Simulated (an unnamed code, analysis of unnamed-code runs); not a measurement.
# A hop of O in YPO4 (I4_1/amd), charge +2, part 2 of 3

How high is the barrier when O changes place in YPO4 (I4_1/amd)? The case: V_O hop (2.6 Å), charge +2, in a cell of 48 host atoms with 1 O taken out.

unnamed code; plane-wave PAW DFT, PBEsol; nudged elastic band between two relaxed defect structures at fixed charge in a uniform background.

So far. Step 2 (Relaxation of the start point, charge +2): Among the atoms that came to bonding distance: O44–P12 1.73 Å (from 3.33).

### Step 3. Relaxation of the end point, charge +2

Level of this step: plane-wave PAW DFT, PBEsol; relaxation of all atoms of a defect supercell at fixed charge in a uniform background (unnamed code).

The end point is relaxed in the same cell and settings, so that the two energies compare.

qp2.end/input.yaml

```yaml
crystal:
  lattice:
    - [0.0, 6.89167441, 6.00136777]
    - [6.89167441, 0.0, 6.00136777]
    - [6.89167441, 6.89167441, 0.0]
  atoms:
    - { symbol: "Y", position: [0.0, 0.0, 0.0] }
    - { symbol: "Y", position: [0.25, 0.25, 0.25] }
    - { symbol: "Y", position: [0.5, 0.5, 0.5] }
    - { symbol: "Y", position: [0.75, 0.75, 0.75] }
    - { symbol: "Y", position: [0.125, 0.625, 0.875] }
    - { symbol: "Y", position: [0.375, 0.875, 0.125] }
    - { symbol: "Y", position: [0.625, 0.125, 0.375] }
    - { symbol: "Y", position: [0.875, 0.375, 0.625] }
    - { symbol: P, position: [0.125, 0.625, 0.375] }
    - { symbol: P, position: [0.375, 0.875, 0.625] }
    - { symbol: P, position: [0.625, 0.125, 0.875] }
    - { symbol: P, position: [0.875, 0.375, 0.125] }
    - { symbol: P, position: [0.0, 0.0, 0.5] }
    - { symbol: P, position: [0.25, 0.25, 0.75] }
    - { symbol: P, position: [0.5, 0.5, 0.0] }
    - { symbol: P, position: [0.75, 0.75, 0.25] }
    - { symbol: O, position: [0.0816684, 0.25708383, 0.74291617] }
    - { symbol: O, position: [0.3316684, 0.50708383, 0.99291617] }
    - { symbol: O, position: [0.5816684, 0.75708383, 0.24291617] }
    - { symbol: O, position: [0.8316684, 0.00708383, 0.49291617] }
    - { symbol: O, position: [0.2066684, 0.88208383, 0.7933316] }
    - { symbol: O, position: [0.4566684, 0.13208383, 0.0433316] }
    - { symbol: O, position: [0.9566684, 0.63208383, 0.5433316] }
    - { symbol: O, position: [0.13208383, 0.4566684, 0.36791617] }
    - { symbol: O, position: [0.38208383, 0.7066684, 0.61791617] }
    - { symbol: O, position: [0.63208383, 0.9566684, 0.86791617] }
    - { symbol: O, position: [0.88208383, 0.2066684, 0.11791617] }
    - { symbol: O, position: [0.00708383, 0.8316684, 0.6683316] }
    - { symbol: O, position: [0.25708383, 0.0816684, 0.9183316] }
    - { symbol: O, position: [0.50708383, 0.3316684, 0.1683316] }
    - { symbol: O, position: [0.75708383, 0.5816684, 0.4183316] }
    - { symbol: O, position: [0.1683316, 0.99291617, 0.3316684] }
    - { symbol: O, position: [0.4183316, 0.24291617, 0.5816684] }
    - { symbol: O, position: [0.6683316, 0.49291617, 0.8316684] }
    - { symbol: O, position: [0.9183316, 0.74291617, 0.0816684] }
    - { symbol: O, position: [-0.291796, 0.382851, 0.291796] }
    - { symbol: O, position: [0.2933316, 0.61791617, 0.38208383] }
    - { symbol: O, position: [0.5433316, 0.86791617, 0.63208383] }
    - { symbol: O, position: [0.7933316, 0.11791617, 0.88208383] }
    - { symbol: O, position: [0.11791617, 0.7933316, 0.2066684] }
    - { symbol: O, position: [0.36791617, 0.0433316, 0.4566684] }
    - { symbol: O, position: [0.61791617, 0.2933316, 0.7066684] }
    - { symbol: O, position: [0.86791617, 0.5433316, 0.9566684] }
    - { symbol: O, position: [0.24291617, 0.4183316, 0.75708383] }
    - { symbol: O, position: [0.49291617, 0.6683316, 0.00708383] }
    - { symbol: O, position: [0.74291617, 0.9183316, 0.25708383] }
    - { symbol: O, position: [0.99291617, 0.1683316, 0.50708383] }
total_charge: 2
basis:
  ecutwfc: 420
  xc_grid: 2
hamiltonian:
  xc: pbesol
kpoints:
  mp_grid: { grid: [1, 1, 1] }
scf:
  occupations: { method: fermi_dirac, width: 0.01 }
  max_iter: 100
output:
  forces: true
relax:
  f_tol: 0.02
  max_steps: 70
  random_displacement: { amplitude: 0.03, seed: 1002 }
```

Run with:

```bash
> dft run input.yaml --threads 4 --pin off --max-ram 7536MiB --backend cpu --events-out ev --progress --plain --runs-dir out
```

Numbers of over 12 decimals in the logs are rounded to 6 here.

Log:

```text
[...]
Crystal: 47 atoms, lattice volume = 570.072 Å³
Basis set: ecut = 420 eV, 11153 PW (Γ), exchange–correlation on 128×128×144 points (8 copies of the dense FFT grid, shifted against one another)
Bands: 203, of which v1, the nominal top of the filled ones, is band 156 counted from 1 (155 counted from 0)
Symmetry: 1 space group operations
k-points: 1
[...]
SCF iter   1: F=—  HF=-53748.791524 eV  |F-HF|=—  |Δ(HF+E_count)|=         —  Δρ=2.15e-2  dr2=8.03e0  ethr=1.77e-3  ⟨swp⟩=8.0  Hψ=1030  notcnv=0  defer=6
[...]
SCF iter  14: F=-53746.417391 eV  HF=-53746.417396 eV  |F-HF|=4.84e-6  |Δ(HF+E_count)|=   1.94e-6  Δρ=2.44e-5  dr2=6.18e-6  ethr=3.21e-9  ⟨swp⟩=3.0  Hψ=576  notcnv=0
SCF 1 converged in 14 iterations: F = -53746.417391 eV  dr2 = 6.18e-6
[...]
--- Relaxed structure (15 steps of the walk, 15 accepted, 0 SCFs on fresh bases) ---
  F+E_penalty+E_count = -53749.76991635 eV   max|allowed force component| = 1.236e-2 eV/Å
  atoms:
    - { symbol: Y, position: [0.003227, -0.008781, 0.005551] }
    - { symbol: Y, position: [0.260746, 0.235954, 0.263851] }
[...]
- { symbol: Y, position: [0.118492, 0.635794, 0.863976] }
    [... 1 atom left out ...]
    - { symbol: Y, position: [0.626187, 0.102220, 0.397569] }
[...]
- { symbol: P, position: [0.766403, 0.385564, 0.114205] }
[...]
- { symbol: O, position: [0.833617, 0.009564, 0.490295] }
[...]
- { symbol: O, position: [0.872706, 0.202696, 0.120143] }
    [... 3 atoms left out ...]
    - { symbol: O, position: [0.762265, 0.571083, 0.420219] }
    [... 3 atoms left out ...]
    - { symbol: O, position: [0.924255, 0.727042, 0.085325] }
    - { symbol: O, position: [-0.304210, 0.379628, 0.297070] }
    [... 6 atoms left out ...]
    - { symbol: O, position: [0.848942, 0.541066, 0.958702] }
    [... 3 atoms left out ...]
    - { symbol: O, position: [0.994702, 0.177287, 0.495539] }
[key lines of the parts left out:]
SCF converged after 6 iterations
Free energy (F): -53749.769916 eV
Fermi energy:    8.944896 eV
```

The job ended after 41 s (4 threads of Arm Neoverse V1, shared host; peak memory 0.73 GiB).

Relaxation path:

```
step  energy less that of the first step (eV)  largest force component (eV/Å)
   1                                   0.0000                          3.0536
   2                                  -1.2233                          4.2898
   3                                  -1.9117                          3.2445
   4                                  -2.4615                          1.4814
   5                                  -2.6702                          1.4596
   6                                  -2.8051                          0.3856
   7                                  -2.8346                          0.3155
   8                                  -2.8997                          0.3567
   9                                  -2.9474                          0.4565
  10                                  -3.0193                          0.5874
  11                                  -3.2796                          0.7341
  12                                  -3.3338                          0.4988
  13                                  -3.3500                          0.2110
  14                                  -3.3519                          0.0555
  15                                  -3.3525                          0.0124
```

The atoms that moved most (Å, from the sites as typed, ahead of the random displacement, the mean shift of all atoms taken out):

```
atom      dx      dy      dz  length
 P12   0.000  -0.826  -0.588   1.014
 O30   0.000   0.196   0.653   0.682
 O34  -0.016  -0.233   0.108   0.257
 O45   0.016  -0.233   0.108   0.257
 P15   0.000  -0.158   0.174   0.235
  Y7   0.000   0.161  -0.129   0.206
 O18   0.000   0.157  -0.095   0.183
 O43   0.000  -0.120  -0.127   0.174
```

Neighbours of O36 at the end:

```
atom  distance (Å)
 P12         1.515
  Y3         2.302
  Y7         2.423
 O27         2.439
 O30         2.456
 O43         2.585
 O33         2.736
 O19         2.909
 O20         2.938
 O31         2.967
```

Among the atoms that came to bonding distance: O30–P12 1.73 Å (from 3.33).

Read from the output:

```yaml
free_energy: -53749.7699 eV
largest_move_from_the_ideal_geometry_of_this_structure_a_common_shift_of_the_far_atoms_taken_out: 1.050 Å
```

The relaxation gained 3.353 eV and ended with a largest force component of 0.012 eV/Å. The end lies within 1 meV of the start.

(Part 2 of 3 ends here.)

[Logs are printed without paths, hosts, clocks, repeated set-up lines and the standing remarks that a program may print on its own settings, such as how far it seeks lower states.]

[Hosts, paths, dates, database ids (printed as entryN), source tags and the programs' standing remarks are cut or masked in the printed files.]
